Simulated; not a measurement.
## CaO (Fm-3m): V_Ca-H, q = 0

Aim: the structure, spin and electronic states of V_Ca-H in CaO (Fm-3m) with charge 0. The model is a cell of 54 host atoms with 1 Ca taken out and 1 H put in.

Program: an electronic-structure code. Level of theory: plane-wave PAW DFT, r2SCAN; relaxation and single points of a defect supercell. Results are calculated unless marked as measured.

Most raw output is cut from this account.

## 1. Starting point

The cell holds 54 atoms: 26 Ca, 27 O and 1 H. Its edges and angles: a = 10.173 Å, b = 10.173 Å, c = 10.173 Å, α = 60.0°, β = 60.0°, γ = 60.0°. It derives from CaO (space group Fm-3m). Nearest the centre at fractional (0.667, 0.667, 0.333): H54 at 1.40 Å, O28 at 2.40 Å, O44 at 2.40 Å, O32 at 2.40 Å, O34 at 2.40 Å, O46 at 2.40 Å, O50 at 2.40 Å, Ca21 at 3.39 Å.

The host's dielectric constants go in as inputs: 3.85 for the electrons alone, 16.67 with the ions, computed on the host (DFPT, PBEsol, on the r2SCAN cell), and a cell off the functional's own equilibrium shifts the ionic part.

The cell's shortest repeat is 10.2 Å.

The run is spin-polarised, with the moment locked to 1 μB.

## 2. Relaxing the atoms, r2SCAN

Random displacements of about 0.05 Å break the site symmetry at the start, so that the relaxation can reach a distorted minimum if there is one. Forces are taken at one point at (¼, ¼, ¼). The electron count is odd, so at least one spin is unpaired; this run locks the moment at 1 μB.

q0_M1.relax/input.yaml

```yaml
crystal:
  lattice:
    - [0.0, 7.19307716, 7.19307716]
    - [7.19307716, 0.0, 7.19307716]
    - [7.19307716, 7.19307716, 0.0]
  atoms:
    - { symbol: Ca, position: [0.0, 0.0, 0.0] }
    - { symbol: O, position: [0.16666667, 0.16666667, 0.16666667] }
    - { symbol: Ca, position: [0.0, 0.0, 0.33333333] }
    - { symbol: O, position: [0.16666667, 0.16666667, 0.5] }
    - { symbol: Ca, position: [0.0, 0.0, 0.66666667] }
    - { symbol: O, position: [0.16666667, 0.16666667, 0.83333333] }
    - { symbol: Ca, position: [0.0, 0.33333333, 0.0] }
    - { symbol: O, position: [0.16666667, 0.5, 0.16666667] }
    - { symbol: Ca, position: [0.0, 0.33333333, 0.33333333] }
    - { symbol: O, position: [0.16666667, 0.5, 0.5] }
    - { symbol: Ca, position: [0.0, 0.33333333, 0.66666667] }
    - { symbol: O, position: [0.16666667, 0.5, 0.83333333] }
    - { symbol: Ca, position: [0.0, 0.66666667, 0.0] }
    - { symbol: O, position: [0.16666667, 0.83333333, 0.16666667] }
    - { symbol: Ca, position: [0.0, 0.66666667, 0.33333333] }
    - { symbol: O, position: [0.16666667, 0.83333333, 0.5] }
    - { symbol: Ca, position: [0.0, 0.66666667, 0.66666667] }
    - { symbol: O, position: [0.16666667, 0.83333333, 0.83333333] }
    - { symbol: Ca, position: [0.33333333, 0.0, 0.0] }
    - { symbol: O, position: [0.5, 0.16666667, 0.16666667] }
    - { symbol: Ca, position: [0.33333333, 0.0, 0.33333333] }
    - { symbol: O, position: [0.5, 0.16666667, 0.5] }
    - { symbol: Ca, position: [0.33333333, 0.0, 0.66666667] }
    - { symbol: O, position: [0.5, 0.16666667, 0.83333333] }
    - { symbol: Ca, position: [0.33333333, 0.33333333, 0.0] }
    - { symbol: O, position: [0.5, 0.5, 0.16666667] }
    - { symbol: Ca, position: [0.33333333, 0.33333333, 0.33333333] }
    - { symbol: O, position: [0.5, 0.5, 0.5] }
    - { symbol: Ca, position: [0.33333333, 0.33333333, 0.66666667] }
    - { symbol: O, position: [0.5, 0.5, 0.83333333] }
    - { symbol: Ca, position: [0.33333333, 0.66666667, 0.0] }
    - { symbol: O, position: [0.5, 0.83333333, 0.16666667] }
    - { symbol: Ca, position: [0.33333333, 0.66666667, 0.33333333] }
    - { symbol: O, position: [0.5, 0.83333333, 0.5] }
    - { symbol: Ca, position: [0.33333333, 0.66666667, 0.66666667] }
    - { symbol: O, position: [0.5, 0.83333333, 0.83333333] }
    - { symbol: Ca, position: [0.66666667, 0.0, 0.0] }
    - { symbol: O, position: [0.83333333, 0.16666667, 0.16666667] }
    - { symbol: Ca, position: [0.66666667, 0.0, 0.33333333] }
    - { symbol: O, position: [0.83333333, 0.16666667, 0.5] }
    - { symbol: Ca, position: [0.66666667, 0.0, 0.66666667] }
    - { symbol: O, position: [0.83333333, 0.16666667, 0.83333333] }
    - { symbol: Ca, position: [0.66666667, 0.33333333, 0.0] }
    - { symbol: O, position: [0.83333333, 0.5, 0.16666667] }
    - { symbol: Ca, position: [0.66666667, 0.33333333, 0.33333333] }
    - { symbol: O, position: [0.83333333, 0.5, 0.5] }
    - { symbol: Ca, position: [0.66666667, 0.33333333, 0.66666667] }
    - { symbol: O, position: [0.83333333, 0.5, 0.83333333] }
    - { symbol: Ca, position: [0.66666667, 0.66666667, 0.0] }
    - { symbol: O, position: [0.83333333, 0.83333333, 0.16666667] }
    - { symbol: O, position: [0.83333333, 0.83333333, 0.5] }
    - { symbol: Ca, position: [0.66666667, 0.66666667, 0.66666667] }
    - { symbol: O, position: [0.83333333, 0.83333333, 0.83333333] }
    - { symbol: H, position: [0.569342, 0.569342, 0.430658] }
  host:
    repeats: [3, 3, 3]
    atoms:
      - { symbol: Ca, position: [0.0, 0.0, 0.0] }
      - { symbol: O, position: [0.5, 0.5, 0.5] }
basis:
  ecutwfc: 500
  xc_grid: 2
hamiltonian:
  xc: r2scan
  pseudopotentials: { kind: paw, paw: { folder: soft_1 } }
kpoints:
  mp_grid: { grid: [1, 1, 1], shift: [0.25, 0.25, 0.25] }
magnetization:
  spin_polarized: true
  initial_magnetization: 1
  spin_locking: { lock_magnetization: hard }
scf:
  occupations: { method: fixed }
  max_iter: 60
output:
  forces: true
  charged_corrections:
    epsilon: 3.85
    static_epsilon: 16.67
    defect_position: [0.666667, 0.666667, 0.333333]
relax:
  f_tol: 0.02
  max_steps: 80
  random_displacement: { amplitude: 0.05, seed: 3564 }
checkpoint:
  write: "../q0_M1.relax.run"
  compress: false
  write_wavefunctions: true
  write_every: 100000
```

Launch:

```bash
$ dft run input.yaml --threads 4 --pin off --max-ram 15073MiB --backend cpu --events-out ev --progress --plain --runs-dir out
```

Wall time 2 min (4 threads of Arm Neoverse V2, shared host); peak memory 2.6 GiB.

Residual by cycle:

cycle, log10 residual and a bar from the least value:
```
        1        1.8 ##############################
        6        0.6 ################
       12       -0.5 ####
       17       -0.5 ####
       22       -0.4 #####
       28        0.1 ###########
       33       -0.5 ####
       39       -0.4 #####
       44       -0.4 #####
       49       -0.1 ########
       55       -0.3 #######
       60       -0.9
```

The run stopped without converging, so none of its numbers is a property of the system.

After 60 cycles the residual stands at 0.13, against 0.43 at cycle 31 and a least value of 0.058. The cap of 60 cycles in the input ended the loop.

The program's message: “Error: did not converge after 60 iterations: dr2 = 1.32e-1 (threshold 1.00e-5), under the density mixer `broyden`, which `scf.mixing.algorithm: auto` chose by the deck's other keys (type `scf.mixing.a …”

## 3. Geometry

The mend: a small smearing, so that levels that cross can share an electron.

q0_M1.relax_smeared/input.yaml, as its differences from q0_M1.relax/input.yaml of step 2:

```diff
@@ -78,3 +78,3 @@
 scf:
-  occupations: { method: fixed }
+  occupations: { method: fermi_dirac, width: 0.01 }
   max_iter: 60
@@ -91,3 +91,3 @@
 checkpoint:
-  write: "../q0_M1.relax.run"
+  write: "../q0_M1.relax_smeared.run"
   compress: false
```

It took 4.8 min on 4 threads; peak memory 3.1 GiB; 19 min of CPU time.

The steps of the relaxation:

| step | energy less that of the first step (eV) | largest force component (eV/Å) |
| --- | --- | --- |
| 1 | 0.0000 | 2.1250 |
| 2 | -0.9921 | 1.1565 |
| 3 | -1.2224 | 0.3102 |
| 4 | -1.2311 | 0.2597 |
| 5 | -1.2338 | 0.0180 |
| 6 | -1.2338 | 0.0181 |

The atoms that moved most (Å, from the sites as typed, ahead of the random displacement, the mean shift of all atoms taken out):

| atom | dx | dy | dz | length |
| --- | --- | --- | --- | --- |
| O50 | 0.001 | 0.001 | 0.167 | 0.167 |
| O44 | -0.163 | 0.002 | -0.029 | 0.166 |
| O32 | 0.002 | -0.163 | -0.030 | 0.166 |
| O34 | 0.162 | -0.002 | -0.026 | 0.164 |
| O46 | -0.002 | 0.162 | -0.026 | 0.164 |
| Ca13 | 0.069 | 0.001 | -0.059 | 0.091 |
| Ca37 | 0.001 | 0.068 | -0.058 | 0.090 |
| Ca15 | 0.000 | -0.068 | -0.057 | 0.089 |

The largest force component ends at 0.0181 eV/Å, within the tolerance of 0.02 eV/Å. The energy fell by 1.23 eV, counted from the randomly displaced start.

The atoms nearest to the centre after the run:

| atom | distance (Å) |
| --- | --- |
| H54 | 1.357 |
| O28 | 2.330 |
| O32 | 2.554 |
| O34 | 2.559 |
| O44 | 2.562 |
| O46 | 2.567 |
| O50 | 2.568 |
| Ca37 | 3.298 |
| Ca13 | 3.302 |
| Ca39 | 3.304 |
| Ca15 | 3.309 |
| Ca21 | 3.329 |
| Ca49 | 3.331 |
| Ca52 | 3.338 |
| Ca9 | 3.340 |

Neighbours of the added atoms: H54: O28 0.97, Ca35 2.68, Ca33 2.68 Å.

## 4. Single point

The relaxed structure is kept and the sampling changed to a 2×2×2 shifted mesh. This run also reports how far each state near the gap is spread, and the spin density at the nuclei.

The sampling is now a 2×2×2 shifted mesh.

q0_M1.point/input.yaml

```yaml
crystal:
  checkpoint: "../q0_M1.relax_smeared.run"
  host: checkpoint
basis:
  ecutwfc: 500
  xc_grid: 2
hamiltonian:
  xc: r2scan
  pseudopotentials: { kind: paw, paw: { folder: soft_1 } }
kpoints:
  mp_grid: { grid: [2, 2, 2], shift: [0.5, 0.5, 0.5] }
magnetization:
  spin_polarized: true
  initial_magnetization: 1
  spin_locking: { lock_magnetization: hard }
scf:
  occupations: { method: fermi_dirac, width: 0.01 }
  max_iter: 60
output:
  forces: true
  eigenvalues: true
  charged_corrections:
    epsilon: 3.85
    static_epsilon: 16.67
    defect_position: [0.666667, 0.666667, 0.333333]
  eigenstates: { localisation: true }
  populations: true
  efg: {}
  band_densities: [{ bands: [v1, v1] }, { bands: [c1, c1] }]
  write_density: true
  write_potential: true
  volumetric_format: npy
checkpoint:
  read: "../q0_M1.relax_smeared.run"
  write: "../q0_M1.point.run"
  compress: false
  write_wavefunctions: false
  write_every: 100000
```

Wall time 4.7 min (4 threads); peak memory 5.2 GiB; 18 min of CPU time.

Under r2SCAN at a 2×2×2 shifted mesh the largest force component on this structure is 0.10 eV/Å.

States next to the filling edge at the first k-point, on the run's own zero (eigenstates.tsv). The participation number counts the atoms that a state is spread over, of 54; bands count from 0.

| spin | band | energy (eV) | occupation | participation | largest share on | share |
| --- | --- | --- | --- | --- | --- | --- |
| down | 204 | 6.714 | 1.00 | 24.1 | O50 | 0.09 |
| down | 205 | 6.723 | 1.00 | 19.0 | O44 | 0.10 |
| down | 206 | 6.762 | 1.00 | 21.9 | O50 | 0.08 |
| down | 207 | 6.823 | 1.00 | 13.4 | O50 | 0.22 |
| down | 208 | 6.884 | 1.00 | 16.9 | O50 | 0.15 |
| down | 209 | 6.897 | 1.00 | 13.7 | O34 | 0.13 |
| down | 210 | 7.032 | 0.10 | 18.0 | O50 | 0.16 |
| down | 211 | 7.095 | 0.00 | 13.4 | O44 | 0.12 |
| down | 212 | 11.858 | 0.00 | 41.9 | Ca5 | 0.04 |
| down | 213 | 11.880 | 0.00 | 43.7 | Ca5 | 0.03 |
| down | 214 | 11.901 | 0.00 | 43.9 | Ca31 | 0.04 |
| up | 206 | 6.653 | 1.00 | 22.2 | O44 | 0.08 |
| up | 207 | 6.673 | 1.00 | 20.4 | O50 | 0.11 |
| up | 208 | 6.685 | 1.00 | 6.4 | O50 | 0.38 |
| up | 209 | 6.798 | 1.00 | 27.4 | O48 | 0.06 |
| up | 210 | 6.921 | 1.00 | 27.1 | O2 | 0.05 |
| up | 211 | 6.931 | 1.00 | 27.9 | O50 | 0.06 |
| up | 212 | 11.858 | 0.00 | 41.8 | Ca5 | 0.04 |
| up | 213 | 11.881 | 0.00 | 43.7 | Ca5 | 0.03 |
| up | 214 | 11.902 | 0.00 | 43.9 | Ca31 | 0.04 |
| up | 215 | 12.360 | 0.00 | 41.2 | Ca29 | 0.06 |
| up | 216 | 12.377 | 0.00 | 41.7 | Ca29 | 0.05 |

Valence electrons by atom (Löwdin), nearest atoms first, with the excess over far atoms of the same element, which can also hold differences between inequivalent host sites (the log counts sites from 0):

| atom | distance from the centre (Å) | electrons | excess |
| --- | --- | --- | --- |
| H54 | 1.36 | 0.631 | - |
| O28 | 2.33 | 7.073 | -0.279 |
| O32 | 2.55 | 7.299 | -0.052 |
| O34 | 2.56 | 7.297 | -0.054 |
| O44 | 2.56 | 7.299 | -0.052 |
| O46 | 2.57 | 7.298 | -0.053 |
| O50 | 2.57 | 7.339 | -0.012 |
| Ca37 | 3.30 | 8.330 | -0.004 |

The largest moments in the atoms' spheres: O34 0.13, O46 0.13, O44 0.13, O32 0.12, O6 0.08, O50 0.06 μB.

Contact couplings A = (2/3) μ0 ge μB gN μN ρs / (2S h), for each element's most abundant magnetic isotope:

| atom | isotope | distance from the centre (Å) | contact spin density (e/Å³) | A (MHz) |
| --- | --- | --- | --- | --- |
| O34 | 17O | 2.56 | 0.124 | -11.2 |
| O46 | 17O | 2.57 | 0.123 | -11.0 |
| O44 | 17O | 2.56 | 0.120 | -10.8 |
| O32 | 17O | 2.55 | 0.120 | -10.8 |
| O6 | 17O | 7.14 | 0.0800 | -7.2 |
| O50 | 17O | 2.57 | 0.0509 | -4.6 |
| O2 | 17O | 5.36 | 0.0417 | -3.7 |
| O48 | 17O | 5.36 | 0.0407 | -3.7 |
| O36 | 17O | 5.36 | 0.0405 | -3.6 |
| O4 | 17O | 5.36 | 0.0397 | -3.6 |

Spin density in the ac plane at fractional y = 0.667, through the centre, with atoms of Ca within 0.45 Å of it.

Ten even steps from '0' (-1.23 × 1e-3 e/Å³) to '9' (0.04 × 1e-3 e/Å³), each cell a mean:
```
45688889877888888730268877886
77888889988898899853368888898
89998889999998899865578889998
89998889988998889865678888998
89999889998999888765689988998
99999887889988888744689988998
88999886467888888720378888998
77888887555787778630268888887
77888889865787666642258888887
88899999988898776544568888898
89999999999998898632467889998
89999999999998888631256778998
89999999999988877642257777898
88999988889988776654358987888
78898887667998776665557888876
56888886555798876666666677874
55688888866788997656666677775
77788899988887899644566778887
89998999999987789632456778888
88999999999998767531257778888
88999999999998877631258887888
88999999889999888754357888888
68998888778988888644566677886
45788888777888888631267667874
```
Columns run along a (10.2 Å), rows up along c (10.2 Å). Atoms in or near the plane, at fractional coordinates: Ca at (0.99, 0.01), Ca at (0.99, 0.33), Ca at (0.00, 0.67), Ca at (0.33, 0.00), Ca at (0.33, 0.33), Ca at (0.33, 0.67), Ca at (0.67, 0.01), Ca at (0.67, 0.66).

Valence density in the ac plane at fractional y = 0.667, through the centre, with atoms of Ca within 0.45 Å of it. It is the smooth field of the valence electrons, not physical close to the nuclei.

Ten even steps from '_' (0.0 e/Å³) to '@' (6.4 e/Å³), each cell a mean:
```
##**::__________::**%%**..__________--####==..________..++
::::..____________..----..____________..::::______________
__________________________________________________________
__________________________________________________________
__________________________________________________________
______________..::..______________....________________....
==..__________::++**==..__________--++==::__________..==**
@@++..________..**@@%%==__________--##@@**::________..==@@
%%##--__________::**##++..________..==%%%%==..________..++
::--::____________..::::..__________..::==::..__________..
__________________________________________________________
__________________________________________________________
__________________________________________________________
________________..____________________________________....
--..__________::==++::______________________________..==**
%%==..________..**@@%%--____________________________..++@@
%%**::__________--##%%++..____________________________::**
----..____________::----..______________________________..
__________________________________________________________
__________________________________________________________
__________________________________________________________
________________....______________..::..____________..::::
++..__________::++**--..__________--****--__________::++##
@@++..________..**@@%%==__________::##@@##::________..++@@
```
Columns run along a (10.2 Å), rows up along c (10.2 Å). Atoms in or near the plane, at fractional coordinates: Ca at (0.99, 0.01), Ca at (0.99, 0.33), Ca at (0.00, 0.67), Ca at (0.33, 0.00), Ca at (0.33, 0.33), Ca at (0.33, 0.67), Ca at (0.67, 0.01), Ca at (0.67, 0.66).

Electrostatic potential energy in the ac plane at fractional y = 0.667, through the centre, with atoms of Ca within 0.45 Å of it. With pseudopotentials it is smooth inside the atoms' cores, unlike the true potential.

Ten even steps from '0' (-58 eV) to '9' (13 eV), each cell a mean:
```
02589998510268999741037899862
55689999864468999986557899987
88899999988889999999888999999
99999999999999999999999999999
99999998899999999999999999989
88999987668999998777899998766
36899985213789997423689998631
02689986100379998400158999730
01489998520268999730037999862
54689999875578999975357899987
88889999998889999998878999999
99999999999999999999999999999
99999999999999999999999999989
89999987778999999999999998767
47899986325799999999999998632
03799986100489999999999998620
01589998410268999999999999851
44689999854468999999999999986
88889999988788999999999999999
99999999999999999999999999999
99999998899999999889999999888
78999987678999998667899998766
26899986224799997411489998621
02689986100379998500058998720
```
Columns run along a (10.2 Å; values clipped at the 3rd and 97th percentile), rows up along c (10.2 Å). Atoms in or near the plane, at fractional coordinates: Ca at (0.99, 0.01), Ca at (0.99, 0.33), Ca at (0.00, 0.67), Ca at (0.33, 0.00), Ca at (0.33, 0.33), Ca at (0.33, 0.67), Ca at (0.67, 0.01), Ca at (0.67, 0.66).

From the caveats of place-levels on the r2SCAN run of this state at a 2×2×2 shifted mesh, each cut to its opening words:

- charge 0 (1 μB): its alignment with the host at atomic sites is doubtful: the cell is too small to show whether the defect's potential has decayed: take a larger one
- charge 0 (1 μB): flagged: stability check not made

## 5. What came out

- charge: 0
- total moment: 1.00 μB, locked in the input
- energy gained in the first finished relaxation of this state as set up: 1.23 eV, from the start as set up
- largest displacement from the places given at the start: 0.17 Å
- atoms nearest to the centre: H 1.36, O 2.33, O 2.55, O 2.56, O 2.56, O 2.57, O 2.57 Å
- states at the filling edge: filled in part
- largest moment in an atom's sphere: 0.13 μB on O34; 3 others come within a tenth of that

**Reading.** At charge 0 the cell relaxes by 1.23 eV from its start (a figure that depends in part on that start) in its first finished relaxation; after the last one (r2SCAN) atoms stand up to 0.17 Å from the places given at the start. place-levels (r2SCAN) holds charge 0 at 1 μB, and puts (+1/0) at 0.00 eV (with band filling) and (0/−1) at 0.14 eV above the valence top, with a gap of 4.20 eV. The energy fell by 1.234 eV from the randomly displaced start; against the sites as typed, O50 ends farthest off, by 0.17 Å, once the mean shift is taken out. Under r2SCAN at a 2×2×2 shifted mesh, some levels at the filling edge are filled in part, under a smearing of 0.01 eV. Under r2SCAN the spin or a carrier reads as spread out; as far as it is, those hyperfine couplings shrink as the cell grows and aren't those of a centre alone. Fixed occupations did not converge here, and a width of 0.01 eV did. Keep in mind: r2SCAN makes the gap too small and tends to spread out bound carriers.

[Logs are printed without paths, hosts, clocks, repeated set-up lines and the standing remarks that a program may print on its own settings, such as how far it seeks lower states.]

[Hosts, paths, dates, database ids (printed as entryN), source tags and the programs' standing remarks are cut or masked in the printed files.]

[A defect's name tells the site on which it was built; relaxed atoms can leave that site.]

[For some hosts the program warned that the k-mesh of the response run may be too coarse for force constants and the static dielectric constant; such warnings are not shown here.]
